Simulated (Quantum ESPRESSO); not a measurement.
# GaN: the gap against the share of exact exchange, part 2 of 3

Aim: the gap of GaN for a series of mixing parameters, and the slope.

Quantum ESPRESSO 7.5; DFT PBE, scalar-relativistic, plane waves, PseudoDojo norm-conserving pseudopotentials, table sr-pbe-0.4.1-standard (the session's first sound run).

So far, gap on the ground-state mesh (eV): step 2 (ground state) 1.76.

## (3) Hybrid run, α = 0.01

A share α of the semilocal exchange (in the screened form, of its short-range part) is replaced by exact exchange; cell, mesh and files are the same in all hybrid runs, which are listed by α.

This step: DFT PBE0-type hybrid, scalar-relativistic, plane waves, PseudoDojo norm-conserving pseudopotentials, table sr-pbe-0.4.1-standard (Quantum ESPRESSO 7.5).

The input, scf.in:

```
&CONTROL
  calculation = 'scf'
  prefix      = 'x'
  outdir      = './tmp'
  pseudo_dir  = './pseudo'
  tprnfor     = .false.
  tstress     = .false.
/
&SYSTEM
  ibrav        = 0
  nat          = 2
  ntyp         = 2
  ecutwfc      = 84.0
  input_dft    = 'pbe0'
  occupations  = 'fixed'
  nbnd         = 11
  nqx1         = 4
  nqx2         = 4
  nqx3         = 4
  ecutfock     = 126
  exx_fraction = 0.01
/
&ELECTRONS
  conv_thr         = 1.0d-08
  mixing_beta      = 0.7
  electron_maxstep = 100
/
ATOMIC_SPECIES
 Ga     69.7230  Ga.upf
 N      14.0070  N.upf
CELL_PARAMETERS angstrom
     0.000000000    2.253501000    2.253501000
     2.253501000    0.000000000    2.253501000
     2.253501000    2.253501000    0.000000000
ATOMIC_POSITIONS crystal
 Ga     0.000000000   0.000000000   0.000000000
 N      0.250000000   0.250000000   0.250000000
K_POINTS automatic
 4 4 4 0 0 0
```

Command:

```bash
$ OMP_NUM_THREADS=1 mpirun -n 8 pw.x -nk 8 -in scf.in > scf.out
```

The log of the run:

```text
[banner, memory and clock lines left out]
Program PWSCF v.7.5

     IMPORTANT: XC functional enforced from input :
     Exchange-correlation= PBE0
                           (   6   4   8   4   0   0   0)
     EXX-fraction              =        0.25
     Any further DFT definition will be discarded
     Please, verify this is what you really want

     EXX fraction changed:   0.01
     Message from routine setup :
     BEWARE: nonlinear core correction is not consistent with hybrid XC
     Message from routine setup:
     using ibrav=0 with symmetry is DISCOURAGED, use correct ibrav instead

     EXX: q-point mesh:     4    4    4
     EXX: setup a grid of 64 q-points centered on each k-point
     (k+q)-points:
   0.0000000   0.0000000   0.0000000         1    1
   0.1767767   0.1767767  -0.1767767         2    1
  -0.3535534  -0.3535534   0.3535534         3    1
  -0.1767767  -0.1767767   0.1767767         2   -1
   0.1767767  -0.1767767   0.1767767         2    4
   0.3535534   0.0000000  -0.0000000         4    1
  -0.1767767  -0.5303301   0.5303301         5    1
   0.0000000  -0.3535534   0.3535534         6    1
  -0.3535534   0.3535534  -0.3535534         3    4
  -0.1767767   0.5303301  -0.5303301         5    4
  -0.7071068  -0.0000000   0.0000000         7    1
   0.1767767  -0.5303301   0.5303301         5   -4
  -0.1767767   0.1767767  -0.1767767         2   -4
  -0.0000000   0.3535534  -0.3535534         6   -1
   0.1767767   0.5303301  -0.5303301         5   -1
  -0.3535534  -0.0000000   0.0000000         4   -1
[...]
0.5303301  -0.5303301   0.1767767         5   -9
   0.7071068  -0.3535534   0.0000000         8   -1
   0.1767767   0.5303301   0.5303301         5    2
  -0.3535534  -0.0000000  -0.3535534         6    6
   0.0000000  -0.0000000  -0.3535534         4   -9
  -0.5303301  -0.5303301   0.1767767         5   12
  -0.3535534  -0.3535534   0.0000000         6  -11
  -0.1767767  -0.1767767  -0.1767767         2    2

     G-vector sticks info

     bravais-lattice index     =            0
     lattice parameter (alat)  =       6.0224  a.u.
     unit-cell volume          =     154.4542 (a.u.)^3
     number of atoms/cell      =            2
     number of atomic types    =            2
     number of electrons       =        18.00
     number of Kohn-Sham states=           11
     kinetic-energy cutoff     =      84.0000  Ry
     charge density cutoff     =     336.0000  Ry
     cutoff for Fock operator  =     126.0000  Ry
     scf convergence threshold =      1.0E-08
     mixing beta               =       0.7000
     number of iterations used =            8  plain     mixing
     Exchange-correlation= PBE0
                           (   6   4   8   4   0   0   0)
     EXX-fraction              =        0.01

     celldm(1)=   6.022428  celldm(2)=   0.000000  celldm(3)=   0.000000
     celldm(4)=   0.000000  celldm(5)=   0.000000  celldm(6)=   0.000000

     crystal axes: (cart. coord. in units of alat)
               a(1) = (   0.000000   0.707107   0.707107 )
               a(2) = (   0.707107   0.000000   0.707107 )
               a(3) = (   0.707107   0.707107   0.000000 )

     reciprocal axes: (cart. coord. in units 2 pi/alat)
               b(1) = ( -0.707107  0.707107  0.707107 )
               b(2) = (  0.707107 -0.707107  0.707107 )
               b(3) = (  0.707107  0.707107 -0.707107 )

     PseudoPot. # 1 for Ga read from file:
     ./pseudo/Ga.upf
     Pseudo is Norm-conserving + core correction, Zval = 13.0
     Using radial grid of 1902 points,  6 beta functions with:
                l(1) =   0
                l(2) =   0
                l(3) =   1
                l(4) =   1
                l(5) =   2
                l(6) =   2

     PseudoPot. # 2 for N  read from file:
     ./pseudo/N.upf
     Pseudo is Norm-conserving + core correction, Zval =  5.0
     Using radial grid of 1058 points,  4 beta functions with:
                l(1) =   0
                l(2) =   0
                l(3) =   1
                l(4) =   1

     atomic species   valence    mass     pseudopotential
     Ga               13.00    69.72300     Ga( 1.00)
     N                 5.00    14.00700     N ( 1.00)

     24 Sym. Ops. (no inversion) found

   Cartesian axes

     site n.     atom                  positions (alat units)
         1        Ga     tau(   1) = (   0.0000000   0.0000000   0.0000000  )
         2        N      tau(   2) = (   0.3535534   0.3535534   0.3535534  )

     number of k points=     8
                       cart. coord. in units 2pi/alat
        k(    1) = (   0.0000000   0.0000000   0.0000000), wk =   0.0312500
        k(    2) = (   0.1767767   0.1767767  -0.1767767), wk =   0.2500000
        k(    3) = (  -0.3535534  -0.3535534   0.3535534), wk =   0.1250000
        k(    4) = (   0.3535534   0.0000000   0.0000000), wk =   0.1875000
        k(    5) = (  -0.1767767  -0.5303301   0.5303301), wk =   0.7500000
        k(    6) = (   0.0000000  -0.3535534   0.3535534), wk =   0.3750000
        k(    7) = (  -0.7071068   0.0000000   0.0000000), wk =   0.0937500
        k(    8) = (  -0.7071068   0.3535534   0.0000000), wk =   0.1875000

     Dense  grid:    16145 G-vectors     FFT dimensions: (  36,  36,  36)

     EXX: ACE will be initialized later

     Initial potential from superposition of free atoms

     starting charge      17.9973, renormalised to      18.0000
     Starting wfcs are   13 randomized atomic wfcs

     per-process dynamical memory:    12.9 Mb

     Self-consistent Calculation

     iteration #  1     ecut=    84.00 Ry     beta= 0.70
     Davidson diagonalization with overlap
     ethr =  1.00E-02,  avg # of iterations =  2.8

     total energy              =    -173.51102653 Ry
     estimated scf accuracy    <       0.53108504 Ry

     iteration #  2     ecut=    84.00 Ry     beta= 0.70
     Davidson diagonalization with overlap
     ethr =  2.95E-03,  avg # of iterations =  2.6

     total energy              =    -173.67306850 Ry
     estimated scf accuracy    <       0.47356578 Ry

     iteration #  3     ecut=    84.00 Ry     beta= 0.70
     Davidson diagonalization with overlap
     ethr =  2.63E-03,  avg # of iterations =  2.0

     negative rho (up, down):  5.890E-07 0.000E+00

     total energy              =    -173.75233471 Ry
     estimated scf accuracy    <       0.00389543 Ry

     iteration #  4     ecut=    84.00 Ry     beta= 0.70
     Davidson diagonalization with overlap
     ethr =  2.16E-05,  avg # of iterations =  4.1

     total energy              =    -173.75476840 Ry
     estimated scf accuracy    <       0.00622874 Ry

[...]
Davidson diagonalization with overlap
     ethr =  4.91E-09,  avg # of iterations =  2.1

     total energy              =    -173.75521511 Ry
     estimated scf accuracy    <       0.00000097 Ry

     iteration #  9     ecut=    84.00 Ry     beta= 0.70
     Davidson diagonalization with overlap
     ethr =  4.91E-09,  avg # of iterations =  2.0

     total energy              =    -173.75521535 Ry
     estimated scf accuracy    <       0.00000002 Ry

     iteration # 10     ecut=    84.00 Ry     beta= 0.70
     Davidson diagonalization with overlap
     ethr =  1.28E-10,  avg # of iterations =  2.4

     End of self-consistent calculation

          k = 0.0000 0.0000 0.0000 (  1989 PWs)   bands (ev):

    -5.2814  -2.9773  -2.9773  -2.9773  -2.6730  -2.6730  10.6368  10.6368
    10.6368  12.3764  20.9498

          k = 0.1768 0.1768-0.1768 (  2000 PWs)   bands (ev):

    -4.7611  -2.9182  -2.9182  -2.6677  -2.6677  -2.5878   6.7749  10.1167
    10.1167  14.7096  19.4237

          k =-0.3536-0.3536 0.3536 (  2006 PWs)   bands (ev):

    -4.4410  -2.8937  -2.8937  -2.6250  -2.6250  -1.3475   3.5915   9.6695
     9.6695  15.2813  19.3613

          k = 0.3536 0.0000 0.0000 (  2020 PWs)   bands (ev):

    -4.6161  -2.8384  -2.8384  -2.8158  -2.6355  -2.4464   7.2036   9.1491
     9.1491  15.2204  18.0333

          k =-0.1768-0.5303 0.5303 (  2008 PWs)   bands (ev):

    -4.3465  -2.8667  -2.7835  -2.7344  -2.6191  -1.1755   4.6829   7.5253
     8.7295  16.0194  18.3054

          k = 0.0000-0.3536 0.3536 (  2005 PWs)   bands (ev):

    -4.4172  -2.8823  -2.8330  -2.6860  -2.6795  -1.6017   5.3109   7.3679
     9.6092  17.1058  18.1487

          k =-0.7071 0.0000 0.0000 (  2044 PWs)   bands (ev):

    -4.2917  -2.8992  -2.6811  -2.6811  -2.5981  -0.8966   4.4990   7.9348
     7.9348  13.9809  17.2969

          k =-0.7071 0.3536 0.0000 (  1984 PWs)   bands (ev):

    -4.2870  -2.8372  -2.8081  -2.6621  -2.6585  -0.6175   4.9342   6.9360
     6.9964  16.8521  19.0219

     highest occupied, lowest unoccupied level (ev):    10.6368   12.3764

!    total energy              =    -173.75521536 Ry
     estimated scf accuracy    <          7.6E-09 Ry

     convergence has been achieved in  10 iterations

     Using ACE for calculation of exact exchange

     EXX grid:     3695 G-vectors     FFT dimensions: (  24,  24,  24)
     ACE projected onto    11 (nbndproj) and applied to    11 (nbnd) bands

     EXX: now go back to refine exchange calculation

     per-process dynamical memory:   170.8 Mb

     Self-consistent Calculation

     iteration #  1     ecut=    84.00 Ry     beta= 0.70
     Davidson diagonalization with overlap
     ethr =  1.28E-10,  avg # of iterations =  7.2

     total energy              =    -173.48451223 Ry
     estimated scf accuracy    <       0.00003514 Ry

     iteration #  2     ecut=    84.00 Ry     beta= 0.70
     Davidson diagonalization with overlap
     ethr =  1.95E-07,  avg # of iterations =  2.0

     total energy              =    -173.48452209 Ry
     estimated scf accuracy    <       0.00000160 Ry

     iteration #  3     ecut=    84.00 Ry     beta= 0.70
     Davidson diagonalization with overlap
     ethr =  8.86E-09,  avg # of iterations =  2.0

     total energy              =    -173.48452234 Ry
     estimated scf accuracy    <       0.00000014 Ry

     iteration #  4     ecut=    84.00 Ry     beta= 0.70
     Davidson diagonalization with overlap
     ethr =  7.59E-10,  avg # of iterations =  2.0

     End of self-consistent calculation

          k = 0.0000 0.0000 0.0000 (  1989 PWs)   bands (ev):

    -5.3961  -3.0378  -3.0378  -3.0378  -2.7296  -2.7296  10.5948  10.5948
    10.5948  12.4022  20.9821

          k = 0.1768 0.1768-0.1768 (  2000 PWs)   bands (ev):

    -4.8685  -2.9781  -2.9781  -2.7243  -2.7243  -2.6534   6.7165  10.0706
    10.0706  14.7408  19.4653

          k =-0.3536-0.3536 0.3536 (  2006 PWs)   bands (ev):

    -4.5358  -2.9532  -2.9532  -2.6816  -2.6816  -1.4194   3.5166   9.6202
     9.6202  15.3132  19.4144

          k = 0.3536 0.0000 0.0000 (  2020 PWs)   bands (ev):

    -4.7203  -2.8977  -2.8977  -2.8756  -2.6918  -2.5126   7.1483   9.0972
     9.0972  15.2522  18.0689

          k =-0.1768-0.5303 0.5303 (  2008 PWs)   bands (ev):

    -4.4389  -2.9260  -2.8421  -2.7921  -2.6756  -1.2494   4.6133   7.4669
     8.6748  16.0536  18.3508

          k = 0.0000-0.3536 0.3536 (  2005 PWs)   bands (ev):

    -4.5133  -2.9418  -2.8922  -2.7427  -2.7367  -1.6736   5.2447   7.3085
     9.5593  17.1469  18.1894

          k =-0.7071 0.0000 0.0000 (  2044 PWs)   bands (ev):

    -4.3806  -2.9586  -2.7389  -2.7389  -2.6543  -0.9735   4.4296   7.8757
     7.8757  14.0090  17.3348

          k =-0.7071 0.3536 0.0000 (  1984 PWs)   bands (ev):

    -4.3767  -2.8959  -2.8668  -2.7189  -2.7157  -0.6920   4.8648   6.8758
     6.9346  16.8913  19.0726

     highest occupied, lowest unoccupied level (ev):    10.5948   12.4022

!    total energy              =    -173.48452236 Ry
     estimated scf accuracy    <          4.2E-09 Ry

     convergence has been achieved in   4 iterations

     Using ACE for calculation of exact exchange
     ACE projected onto    11 (nbndproj) and applied to    11 (nbnd) bands

     total energy              =    -173.48452248 Ry
     Harris-Foulkes estimate   =    -173.48452248 Ry
     est. exchange err (dexx)  =       0.00000011 Ry
     - averaged Fock potential =       0.36800253 Ry
     + Fock energy (ACE)       =      -0.18398162 Ry

     EXX: now go back to refine exchange calculation

     per-process dynamical memory:   169.1 Mb

     Self-consistent Calculation

     iteration #  1     ecut=    84.00 Ry     beta= 0.70
     Davidson diagonalization with overlap
     ethr =  7.59E-10,  avg # of iterations =  2.0

     Threshold (ethr) on eigenvalues was too large:
     Diagonalizing with lowered threshold

     Davidson diagonalization with overlap
     ethr =  1.75E-11,  avg # of iterations =  2.0

     End of self-consistent calculation

          k = 0.0000 0.0000 0.0000 (  1989 PWs)   bands (ev):

    -5.3961  -3.0369  -3.0369  -3.0369  -2.7287  -2.7287  10.5949  10.5949
    10.5949  12.4024  20.9823

          k = 0.1768 0.1768-0.1768 (  2000 PWs)   bands (ev):

    -4.8683  -2.9772  -2.9772  -2.7234  -2.7234  -2.6526   6.7166  10.0706
    10.0706  14.7409  19.4654

          k =-0.3536-0.3536 0.3536 (  2006 PWs)   bands (ev):

    -4.5354  -2.9523  -2.9523  -2.6806  -2.6806  -1.4188   3.5167   9.6203
     9.6203  15.3134  19.4146

          k = 0.3536 0.0000 0.0000 (  2020 PWs)   bands (ev):

    -4.7201  -2.8968  -2.8968  -2.8747  -2.6909  -2.5118   7.1484   9.0973
     9.0973  15.2524  18.0691

          k =-0.1768-0.5303 0.5303 (  2008 PWs)   bands (ev):

    -4.4385  -2.9251  -2.8412  -2.7912  -2.6746  -1.2488   4.6134   7.4670
     8.6749  16.0538  18.3510

          k = 0.0000-0.3536 0.3536 (  2005 PWs)   bands (ev):

    -4.5129  -2.9409  -2.8913  -2.7418  -2.7358  -1.6730   5.2449   7.3086
     9.5594  17.1471  18.1896

          k =-0.7071 0.0000 0.0000 (  2044 PWs)   bands (ev):

    -4.3801  -2.9577  -2.7380  -2.7380  -2.6534  -0.9731   4.4297   7.8758
     7.8758  14.0092  17.3350

          k =-0.7071 0.3536 0.0000 (  1984 PWs)   bands (ev):

    -4.3763  -2.8950  -2.8659  -2.7180  -2.7148  -0.6914   4.8649   6.8759
     6.9347  16.8915  19.0728

     highest occupied, lowest unoccupied level (ev):    10.5949   12.4024

!    total energy              =    -173.48452248 Ry
     estimated scf accuracy    <          3.5E-09 Ry

     convergence has been achieved in   1 iterations

     Using ACE for calculation of exact exchange
     ACE projected onto    11 (nbndproj) and applied to    11 (nbnd) bands

!!   total energy              =    -173.48452248 Ry
     Harris-Foulkes estimate   =    -173.48452248 Ry
     est. exchange err (dexx)  =          2.3E-11 Ry
     - averaged Fock potential =       0.36796246 Ry
     + Fock energy (ACE)       =      -0.18398084 Ry

     EXX self-consistency reached

     XML data file, charge density, pseudopotentials, collected wavefunctions
```

Run time: 10 s. Hardware: 8 MPI ranks of Arm Neoverse V2, shared host; peak memory 0.21 GiB.

This step gave:

* free energy: -2360.3772 eV
* energy per atom: -1180.1886 eV
* gap on the mesh of this run: 1.807 eV

At α = 0.01 the gap is 1.807 eV.

## (4) Hybrid run, α = 0.05

Against step 3, at the same geometry, the exact exchange changes.

scf.in, as its differences from that of step 3:

```diff
@@ -20,3 +20,3 @@
   ecutfock     = 126
-  exx_fraction = 0.01
+  exx_fraction = 0.05
 /
```

The log of the run:

```text
[banner, memory and clock lines left out]
Program PWSCF v.7.5

     IMPORTANT: XC functional enforced from input :
     Exchange-correlation= PBE0
                           (   6   4   8   4   0   0   0)
     EXX-fraction              =        0.25
     Any further DFT definition will be discarded
     Please, verify this is what you really want

     EXX fraction changed:   0.05
     Message from routine setup :
     BEWARE: nonlinear core correction is not consistent with hybrid XC
[...]
estimated scf accuracy    <          2.6E-09 Ry

     convergence has been achieved in   1 iterations

     Using ACE for calculation of exact exchange
     ACE projected onto    11 (nbndproj) and applied to    11 (nbnd) bands

!!   total energy              =    -172.40234319 Ry
     Harris-Foulkes estimate   =    -172.40234319 Ry
     est. exchange err (dexx)  =          2.5E-10 Ry
     - averaged Fock potential =       1.83819766 Ry
     + Fock energy (ACE)       =      -0.91909904 Ry

     EXX self-consistency reached

     XML data file, charge density, pseudopotentials, collected wavefunctions
```

Wall time 13 s (8 MPI ranks); peak memory 0.21 GiB.

At α = 0.05 the gap is 2.081 eV, +274 meV from α = 0.01.

## (5) Hybrid run, α = 0.1

Against step 4, at the same geometry, the exact exchange changes.

scf.in, as its differences from that of step 4:

```diff
@@ -20,3 +20,3 @@
   ecutfock     = 126
-  exx_fraction = 0.05
+  exx_fraction = 0.1
 /
```

The log of the run:

```text
[banner, memory and clock lines left out]
Program PWSCF v.7.5

     IMPORTANT: XC functional enforced from input :
     Exchange-correlation= PBE0
                           (   6   4   8   4   0   0   0)
     EXX-fraction              =        0.25
     Any further DFT definition will be discarded
     Please, verify this is what you really want

     EXX fraction changed:   0.10
     Message from routine setup :
     BEWARE: nonlinear core correction is not consistent with hybrid XC
[...]
convergence has been achieved in   2 iterations

     Using ACE for calculation of exact exchange
     ACE projected onto    11 (nbndproj) and applied to    11 (nbnd) bands
     BEWARE: negative dexx:  -0.126E-09

!!   total energy              =    -171.05095151 Ry
     Harris-Foulkes estimate   =    -171.05095151 Ry
     est. exchange err (dexx)  =          1.3E-10 Ry
     - averaged Fock potential =       3.67232687 Ry
     + Fock energy (ACE)       =      -1.83616326 Ry

     EXX self-consistency reached

     XML data file, charge density, pseudopotentials, collected wavefunctions
```

It took 14 s on 8 MPI ranks; peak memory 0.21 GiB; 1.8 min of CPU time.

At α = 0.1 the gap is 2.427 eV, +346 meV from α = 0.05.

## (6) Hybrid run, α = 0.15

The geometry of step 5 again, with the exact exchange changed.

scf.in, as its differences from that of step 5:

```diff
@@ -20,3 +20,3 @@
   ecutfock     = 126
-  exx_fraction = 0.1
+  exx_fraction = 0.15
 /
```

The log of the run:

```text
[banner, memory and clock lines left out]
Program PWSCF v.7.5

     IMPORTANT: XC functional enforced from input :
     Exchange-correlation= PBE0
                           (   6   4   8   4   0   0   0)
     EXX-fraction              =        0.25
     Any further DFT definition will be discarded
     Please, verify this is what you really want

     EXX fraction changed:   0.15
     Message from routine setup :
     BEWARE: nonlinear core correction is not consistent with hybrid XC
[...]
convergence has been achieved in   1 iterations

     Using ACE for calculation of exact exchange
     ACE projected onto    11 (nbndproj) and applied to    11 (nbnd) bands
     BEWARE: negative dexx:  -0.151E-08

!!   total energy              =    -169.70104058 Ry
     Harris-Foulkes estimate   =    -169.70104058 Ry
     est. exchange err (dexx)  =          1.5E-09 Ry
     - averaged Fock potential =       5.50229010 Ry
     + Fock energy (ACE)       =      -2.75114413 Ry

     EXX self-consistency reached

     XML data file, charge density, pseudopotentials, collected wavefunctions
```

Run time: 16 s. Hardware: 8 MPI ranks; peak memory 0.21 GiB.

At α = 0.15 the gap is 2.777 eV, +350 meV from α = 0.1.

(Part 2 of 3 ends here.)

[Launcher and loader lines and one remark on files are left out of these logs.]

[Logs are printed without paths, hosts, clocks, repeated set-up lines and the standing remarks that a program may print on its own settings, such as how far it seeks lower states.]

[Hosts, paths, dates, database ids (printed as entryN), source tags and the programs' standing remarks are cut or masked in the printed files.]
